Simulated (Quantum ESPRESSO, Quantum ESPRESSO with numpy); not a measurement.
# NaYS2: deformation potentials from strained cells, part 2 of 2

Aim: how do the band edges of NaYS2 move and split under small strains?

Quantum ESPRESSO 7.5; DFT LDA, scalar-relativistic, plane waves, PseudoDojo norm-conserving pseudopotentials.

So far. Step 2 (Ground state): At this level the gap is 2.13 eV on the k-mesh of the self-consistent run, which can miss the band edges. Step 3 (Effective masses): The refined gap is 2.104 eV, 30 meV under the value on the ground-state mesh, which misses an extremum.

### 9. Strained cell: along z, +1 %

bands.in

```
 &control
  verbosity = 'high'
    calculation='bands',
    prefix='x',
    outdir='./tmp',
    pseudo_dir='./pseudo',
 /
 &system
  nbnd = 24
    ibrav=0,
    nat=4,
    ntyp=3,
    ecutwfc=88.0,
    occupations='fixed',
 /
 &electrons
  diago_full_acc = .true.
  diago_thr_init = 1.0d-9
    conv_thr=1.0d-10,
    mixing_beta=0.7,
    electron_maxstep=100,
 /
 ATOMIC_SPECIES
 Na     22.9898  Na.upf
 Y      88.9058  Y.upf
 S      32.0600  S.upf
CELL_PARAMETERS angstrom
     1.980199998    1.143269002    6.688556330
    -1.980199998    1.143269002    6.688556330
     0.000000000   -2.286538004    6.688556330
ATOMIC_POSITIONS crystal
 Na     0.000000000   0.000000000   0.000000000
 Y      0.500000000   0.500000000   0.500000000
 S      0.241028791   0.241028791   0.241028791
 S      0.758971209   0.758971209   0.758971209
K_POINTS crystal
 4
   0.000000000  0.500000000  0.500000000 1
   0.500000000  0.000000000  0.500000000 1
   0.500000000  0.500000000  0.000000000 1
   0.000000000  0.000000000  0.000000000 1
```

Command:

```console
> OMP_NUM_THREADS=1 mpirun -n 4 pw.x -nk 4 -in bands.in > bands.out
```

Log:

```text
[banner, memory and clock lines left out]
Program PWSCF v.7.5

     Atomic positions and unit cell read from directory:
     ./tmp/x.save/

     Message from routine setup:
     using ibrav=0 with symmetry is DISCOURAGED, use correct ibrav instead

     G-vector sticks info

     bravais-lattice index     =            0
     lattice parameter (alat)  =      13.3577  a.u.
     unit-cell volume          =     613.1090 (a.u.)^3
     number of atoms/cell      =            4
     number of atomic types    =            3
     number of electrons       =        32.00
[...]
-44.5000 -35.7987 -17.0233 -17.0087 -17.0048 -16.0389 -15.8870 -15.8376
    -5.4385  -5.1060   1.9865   3.0765   3.9277   4.1008   4.5244   4.5920
     7.5563  10.4313  10.4361  10.6193  11.0516  11.9838  12.8537  13.6369

          k = 0.8924-0.5152 0.3523 (  8532 PWs)   bands (ev):

[...]
k = 0.0000 1.0305 0.3523 (  8532 PWs)   bands (ev):

[...]
k = 0.0000 0.0000 0.0000 (  8533 PWs)   bands (ev):

[...]
-6.1088  -5.1450   2.0442   3.7500   3.7500   5.1984   5.4080   5.4080
     8.7740   8.7740   9.1413   9.2685  10.7211  11.2236  11.2236  14.2276

     XML data file, pseudopotentials, collected wavefunctions
```

The job ended after 4.7 s (4 MPI ranks of Arm Neoverse V2, shared host; peak memory 0.18 GiB).

From the highest filled level of the list; bands 1 to 16 are filled. Levels at the listed points:

```csv
k1,k2,k3,band 14 (eV),band 15 (eV),band 16 (eV),band 17 (eV),band 18 (eV),band 19 (eV)
0,0.5,0.5,-1.307,-0.8836,-0.8159,2.148,5.023,5.028
0.5,0,0.5,-1.307,-0.8836,-0.8159,2.148,5.023,5.028
0.5,0.5,0,-1.307,-0.8836,-0.8159,2.148,5.023,5.028
0,0,0,-0.2096,0,0,3.366,3.366,3.733
```

### 10. Ground state of the strained cell: along z, -1 %

The same strain reversed: the difference of the two runs gives the linear term.

The cell differs from the one that the last finished run ended in (a 7.069 → 6.943 Å, b 7.069 → 6.943 Å, c 7.069 → 6.943 Å, α 32.5 → 33.1°, β 32.5 → 33.1°, γ 32.5 → 33.1°).

relax.in

```
 &control
    calculation='relax',
    prefix='x',
    outdir='./tmp',
    pseudo_dir='./pseudo',
    tprnfor=.true.,
    tstress=.true.,
    forc_conv_thr=1.5d-04,
    etot_conv_thr=1.0d-06,
    nstep=40,
 /
 &system
    ibrav=0,
    nat=4,
    ntyp=3,
    ecutwfc=88.0,
    occupations='fixed',
    nbnd=18,
 /
 &electrons
    conv_thr=1.0d-10,
    mixing_beta=0.7,
    electron_maxstep=100,
 /
 &ions
 /
ATOMIC_SPECIES
 Na     22.9898  Na.upf
 Y      88.9058  Y.upf
 S      32.0600  S.upf
CELL_PARAMETERS angstrom
     1.980199998    1.143269002    6.556109670
    -1.980199998    1.143269002    6.556109670
     0.000000000   -2.286538004    6.556109670
ATOMIC_POSITIONS crystal
 Na     0.000000000   0.000000000   0.000000000
 Y      0.500000000   0.500000000   0.500000000
 S      0.242600000   0.242600000   0.242600000
 S      0.757400000   0.757400000   0.757400000
K_POINTS automatic
 6 6 6 0 0 0
```

Command:

```console
> OMP_NUM_THREADS=1 mpirun -n 4 pw.x -nk 4 -in relax.in > relax.out
```

Log:

```text
[banner, memory and clock lines left out]
Program PWSCF v.7.5

     Message from routine setup:
     using ibrav=0 with symmetry is DISCOURAGED, use correct ibrav instead

     G-vector sticks info

     bravais-lattice index     =            0
     lattice parameter (alat)  =      13.1211  a.u.
     unit-cell volume          =     600.9683 (a.u.)^3
     number of atoms/cell      =            4
     number of atomic types    =            3
     number of electrons       =        32.00
[...]
bfgs converged in   6 scf cycles and   5 bfgs steps
     (criteria: energy <  1.0E-06 Ry, force <  1.5E-04 Ry/Bohr)

     End of BFGS Geometry Optimization

     Final energy             =    -217.7400697337 Ry

     File ./tmp/x.bfgs deleted, as requested
Begin final coordinates

ATOMIC_POSITIONS (crystal)
[...]
S                0.2419853744        0.2419853744        0.2419853744
S                0.7580146256        0.7580146256        0.7580146256
End final coordinates

     XML data file, charge density, pseudopotentials, collected wavefunctions
[key lines of the parts left out:]
!    total energy              =    -217.74006973 Ry
convergence has been achieved in   3 iterations
```

Elapsed: 3.5 min, on 4 MPI ranks; peak memory 0.18 GiB.

The steps of the relaxation:

```csv
step,energy less that of the first step (eV),largest force (eV/Å)
1,0.0000,0.1002
2,-0.0004,0.0832
3,-0.0007,0.0644
4,-0.0011,0.0361
5,-0.0012,0.0001
6,-0.0012,0.0000
```

The atoms that moved most (Å):

```csv
atom,dx,dy,dz,length
S4,0.000,0.000,0.012,0.012
S3,0.000,0.000,-0.012,0.012
```

The relaxed structure:

```
CELL_PARAMETERS angstrom
1.98020 1.14327 6.55611
-1.98020 1.14327 6.55611
0.00000 -2.28654 6.55611
ATOMIC_POSITIONS crystal
Na 0.00000 0.00000 0.00000
Y 0.50000 0.50000 0.50000
S 0.24199 0.24199 0.24199
S 0.75801 0.75801 0.75801
```

The relaxation ends 0.3 meV an atom lower, with a largest force of 1.8e-5 eV/Å.

### 11. Strained cell: along z, -1 %

bands.in, as its differences from that of step 9:

```diff
@@ -27,5 +27,5 @@
 CELL_PARAMETERS angstrom
-     1.980199998    1.143269002    6.688556330
-    -1.980199998    1.143269002    6.688556330
-     0.000000000   -2.286538004    6.688556330
+     1.980199998    1.143269002    6.556109670
+    -1.980199998    1.143269002    6.556109670
+     0.000000000   -2.286538004    6.556109670
 ATOMIC_POSITIONS crystal
@@ -33,4 +33,4 @@
  Y      0.500000000   0.500000000   0.500000000
- S      0.241028791   0.241028791   0.241028791
- S      0.758971209   0.758971209   0.758971209
+ S      0.241985374   0.241985374   0.241985374
+ S      0.758014626   0.758014626   0.758014626
 K_POINTS crystal
```

Command:

```console
> OMP_NUM_THREADS=1 mpirun -n 4 pw.x -nk 4 -in bands.in > bands.out
```

Log:

```text
[banner, memory and clock lines left out]
Program PWSCF v.7.5

     Atomic positions and unit cell read from directory:
     ./tmp/x.save/

     Message from routine setup:
     using ibrav=0 with symmetry is DISCOURAGED, use correct ibrav instead

     G-vector sticks info

     bravais-lattice index     =            0
     lattice parameter (alat)  =      13.1211  a.u.
     unit-cell volume          =     600.9683 (a.u.)^3
     number of atoms/cell      =            4
     number of atomic types    =            3
     number of electrons       =        32.00
[...]
-44.2067 -35.5835 -16.7330 -16.7200 -16.7175 -15.8301 -15.6794 -15.6261
    -5.2615  -4.9268   2.1299   3.2374   4.0979   4.3360   4.7466   4.7522
     7.7333  10.6207  10.6999  10.8101  11.3474  12.2204  13.0896  13.9997

          k = 0.8766-0.5061 0.3530 (  8382 PWs)   bands (ev):

[...]
k = 0.0000 1.0122 0.3530 (  8382 PWs)   bands (ev):

[...]
k = 0.0000 0.0000 0.0000 (  8401 PWs)   bands (ev):

[...]
-5.9523  -4.9417   2.2047   3.8936   3.8936   5.4713   5.5881   5.5881
     8.9506   8.9506   9.4818   9.5337  10.8858  11.4394  11.4394  14.3810

     XML data file, pseudopotentials, collected wavefunctions
```

Wall time 4.3 s (4 MPI ranks); peak memory 0.18 GiB; 17 s of CPU time.

From the highest filled level of the list; bands 1 to 16 are filled. Levels at the listed points:

```csv
k1,k2,k3,band 14 (eV),band 15 (eV),band 16 (eV),band 17 (eV),band 18 (eV),band 19 (eV)
0,0.5,0.5,-1.252,-0.8415,-0.836,2.145,5.032,5.112
0.5,0,0.5,-1.252,-0.8415,-0.836,2.145,5.032,5.112
0.5,0.5,0,-1.252,-0.8415,-0.836,2.145,5.032,5.112
0,0,0,-0.1168,0,0,3.362,3.362,3.894
```

### 12. Deformation potentials

Levels of different cells share no zero. Differences between bands need none; single edges are taken against the potential at the nuclei and a deep semicore band.

This step: DFT LDA, scalar-relativistic, plane waves, PseudoDojo norm-conserving pseudopotentials (Quantum ESPRESSO with numpy post-processing).

Numbers from this step:

```
modulus for uniform scaling (Voigt)     : 42.5 GPa
conduction volume potential             : 5.378 eV, from the deepest semicore band
valence volume potential                : 2.594 eV, from the deepest semicore band
bulk modulus                            : 39.5 GPa
volume deformation potential of the gap : 2.784 eV, dE_gap/dlnV
pressure coefficient of the gap         : -52.5 meV/GPa
```

Central differences at +-0.01; hydro per unit volume strain; mean over a degenerate set; potential at the nuclei: smooth potential under a Gaussian of 0.2 Å, mean over atoms; neither reference gives absolute potentials. Deformation, by row:

```csv
strain,band,point,kx (Å⁻¹),ky (Å⁻¹),kz (Å⁻¹),"dE/d(strain), from the electrostatic potential at the nuclei (eV)",the same from the deepest semicore band (eV),lowest branch less the mean (eV),highest branch less the mean (eV)
hydro,conduction,F,-0.793,-0.458,0.316,3.83,5.378,-,-
hydro,valence,Γ,0,0,0,1.046,2.594,0,0
zz,conduction,F,-0.793,-0.458,0.316,2.631,5.814,-,-
zz,valence,Γ,0,0,0,2.473,5.656,0,0
```

One per cent more volume, by uniform scaling, moves the gap of 2.10 eV by +28 meV.

### 13. Ground state of the strained cell: along x, +1 %

A run of this session that gave no result, listed at the end.

This step: DFT LDA, scalar-relativistic, plane waves, PseudoDojo norm-conserving pseudopotentials (Quantum ESPRESSO 7.5).

The cell differs from the one that the last finished run ended in (a 6.943 → 7.012 Å, b 6.943 → 7.012 Å, c 6.943 → 7.006 Å, α 33.1 → 32.9°, β 33.1 → 32.9°).

relax.in, as its differences from that of step 10:

```diff
@@ -31,5 +31,5 @@
 CELL_PARAMETERS angstrom
-     1.980199998    1.143269002    6.556109670
-    -1.980199998    1.143269002    6.556109670
-     0.000000000   -2.286538004    6.556109670
+     2.000001998    1.143269002    6.622333000
+    -2.000001998    1.143269002    6.622333000
+     0.000000000   -2.286538004    6.622333000
 ATOMIC_POSITIONS crystal
```

Command:

```console
> OMP_NUM_THREADS=1 mpirun -n 4 pw.x -nk 4 -in relax.in > relax.out
```

Log:

```text
[banner, memory and clock lines left out]
Program PWSCF v.7.5

     Message from routine setup:
     using ibrav=0 with symmetry is DISCOURAGED, use correct ibrav instead

     G-vector sticks info

     bravais-lattice index     =            0
     lattice parameter (alat)  =      13.2500  a.u.
     unit-cell volume          =     613.1090 (a.u.)^3
     number of atoms/cell      =            4
     number of atomic types    =            3
     number of electrons       =        32.00
     number of Kohn-Sham states=           18
     kinetic-energy cutoff     =      88.0000  Ry
     charge density cutoff     =     352.0000  Ry
     scf convergence threshold =      1.0E-10
     mixing beta               =       0.7000
     number of iterations used =            8  plain     mixing
     energy convergence thresh.=      1.0E-06
     force convergence thresh. =      1.5E-04
     Exchange-correlation= SLA  PW   NOGX NOGC
                           (   1   4   0   0   0   0   0)
     nstep                     =           40

     celldm(1)=  13.249981  celldm(2)=   0.000000  celldm(3)=   0.000000
     celldm(4)=   0.000000  celldm(5)=   0.000000  celldm(6)=   0.000000

     crystal axes: (cart. coord. in units of alat)
               a(1) = (   0.285242   0.163054   0.944484 )
               a(2) = (  -0.285242   0.163054   0.944484 )
               a(3) = (   0.000000  -0.326108   0.944484 )

     reciprocal axes: (cart. coord. in units 2 pi/alat)
               b(1) = (  1.752895  1.022155  0.352926 )
               b(2) = ( -1.752895  1.022155  0.352926 )
               b(3) = (  0.000000 -2.044310  0.352926 )

     PseudoPot. # 1 for Na read from file:
     ./pseudo/Na.upf
     Pseudo is Norm-conserving, Zval =  9.0
     Using radial grid of 1968 points,  4 beta functions with:
                l(1) =   0
                l(2) =   0
                l(3) =   1
[...]
PseudoPot. # 2 for Y  read from file:
     ./pseudo/Y.upf
     Pseudo is Norm-conserving + core correction, Zval = 11.0
     Using radial grid of 1724 points,  6 beta functions with:
[...]
PseudoPot. # 3 for S  read from file:
     ./pseudo/S.upf
     Pseudo is Norm-conserving + core correction, Zval =  6.0
     Using radial grid of 1132 points,  6 beta functions with:
[...]
l(5) =   2
                l(6) =   2

     atomic species   valence    mass     pseudopotential
     Na                9.00    22.98980     Na( 1.00)
     Y                11.00    88.90580     Y ( 1.00)
     S                 6.00    32.06000     S ( 1.00)

      4 Sym. Ops., with inversion, found

   Cartesian axes

     site n.     atom                  positions (alat units)
         1        Na     tau(   1) = (   0.0000000   0.0000000   0.0000000  )
[...]
k = 0.0000 1.3629 0.1176 (  8565 PWs)   bands (ev):

[...]
k = 0.0000 1.0222 0.1765 (  8542 PWs)   bands (ev):

[...]
k = 1.1686-0.3407 0.0588 (  8558 PWs)   bands (ev):

[...]
k = 1.1686-0.6814 0.1176 (  8549 PWs)   bands (ev):

[...]
k = 1.1686 1.0222-0.1765 (  8528 PWs)   bands (ev):

[...]
k = 0.0000-1.3629-0.2941 (  8554 PWs)   bands (ev):

[...]
k = 0.0000-1.7036-0.2353 (  8537 PWs)   bands (ev):

[...]
8.4200   9.2288

          k = 0.0000 0.0000-0.5294 (  8536 PWs)   bands (ev):

   -44.4407 -35.8835 -16.9538 -16.9453 -16.9448 -16.0125 -15.8510 -15.8502
    -5.9407  -5.3329   2.9224   3.7883   3.8270   3.8385   5.2594   5.2982
     8.7469   8.8082

     highest occupied, lowest unoccupied level (ev):     5.4055    7.5345

!    total energy              =    -217.73764330 Ry
[...]
The total energy is the sum of the following terms:
     one-electron contribution =     -90.45634977 Ry
     hartree contribution      =      54.90716053 Ry
     xc contribution           =     -41.99586587 Ry
     ewald contribution        =    -140.19258819 Ry

     convergence has been achieved in   8 iterations

     Forces acting on atoms (cartesian axes, Ry/au):

[...]
atom    3 type  3   force =     0.00000000   -0.00059688   -0.00576415
     atom    4 type  3   force =     0.00000000    0.00059688    0.00576415

     Total force =     0.008195     Total SCF correction =     0.000009

     Computing stress (Cartesian axis) and pressure

          total   stress  (Ry/bohr**3)                   (kbar)     P=      -35.10
[...]
-0.00000000  -0.00022570  -0.00000522           -0.00      -33.20       -0.77
  -0.00000000  -0.00000522  -0.00020956           -0.00       -0.77      -30.83

     Energy error            =      1.3E-04 Ry
     Gradient error          =      5.8E-03 Ry/Bohr

     number of scf cycles    =   3
     number of bfgs steps    =   2

     energy             old  =    -217.7375156357 Ry
     energy             new  =    -217.7376432990 Ry

     CASE: energy            _new < energy            _old

     new trust radius        =       0.0145358036 bohr
     new conv_thr            =            3.8E-11 Ry

ATOMIC_POSITIONS (crystal)
[...]
S                0.2414920704        0.2414920704        0.2421870424
S                0.7585079296        0.7585079296        0.7578129576

     Writing config-only to output data dir ./tmp/x.save/ :
     XML data file
     NEW-OLD atomic charge density approx. for the potential

     per-process dynamical memory:   117.7 Mb

     Self-consistent Calculation

[...]
ethr =  1.91E-07,  avg # of iterations =  3.5

     total energy              =    -217.73777661 Ry
     estimated scf accuracy    <       0.00000034 Ry

     iteration #  4     ecut=    88.00 Ry     beta= 0.70
     Davidson diagonalization with overlap
     ethr =  1.07E-09,  avg # of iterations =  5.0

     total energy              =    -217.73777730 Ry
     estimated scf accuracy    <       0.00000040 Ry

     iteration #  5     ecut=    88.00 Ry     beta= 0.70
     Davidson diagonalization with overlap
```

Wall time 5 min (4 MPI ranks); peak memory 0.18 GiB.

The run was cut off at the time limit before the relaxation met all its tests.

### 14. Results

| Quantity | Value |
| --- | --- |
| modulus for uniform scaling (Voigt) | 42.5 GPa |
| conduction volume potential | 5.378 eV, from the deepest semicore band |
| valence volume potential | 2.594 eV, from the deepest semicore band |
| bulk modulus | 39.5 GPa |
| volume deformation potential of the gap | 2.784 eV, dE_gap/dlnV |
| pressure coefficient of the gap | -52.5 meV/GPa |

What this shows: The gap changes by 2.78 eV per unit of uniform volume strain, and by -52 meV per GPa of hydrostatic pressure. Uniform shrinking of the cell narrows the gap. Pressure strains the axes unevenly, so the pressure coefficient follows from the strain along each axis and is not the volume potential over the bulk modulus. Differences between bands need no reference. Shifts of a single edge depend on the reference, and neither one used here is absolute. Spin–orbit coupling is left out, which can shift and split bands of the heavier elements. Below cubic symmetry pressure strains the axes unequally, so the pressure coefficient is built from the potentials along the axes and differs from −a/B.

[Launcher and loader lines and one remark on files are left out of these logs.]

[Logs are printed without paths, hosts, clocks, repeated set-up lines and the standing remarks that a program may print on its own settings, such as how far it seeks lower states.]

[Hosts, paths, dates, database ids (printed as entryN), source tags and the programs' standing remarks are cut or masked in the printed files.]
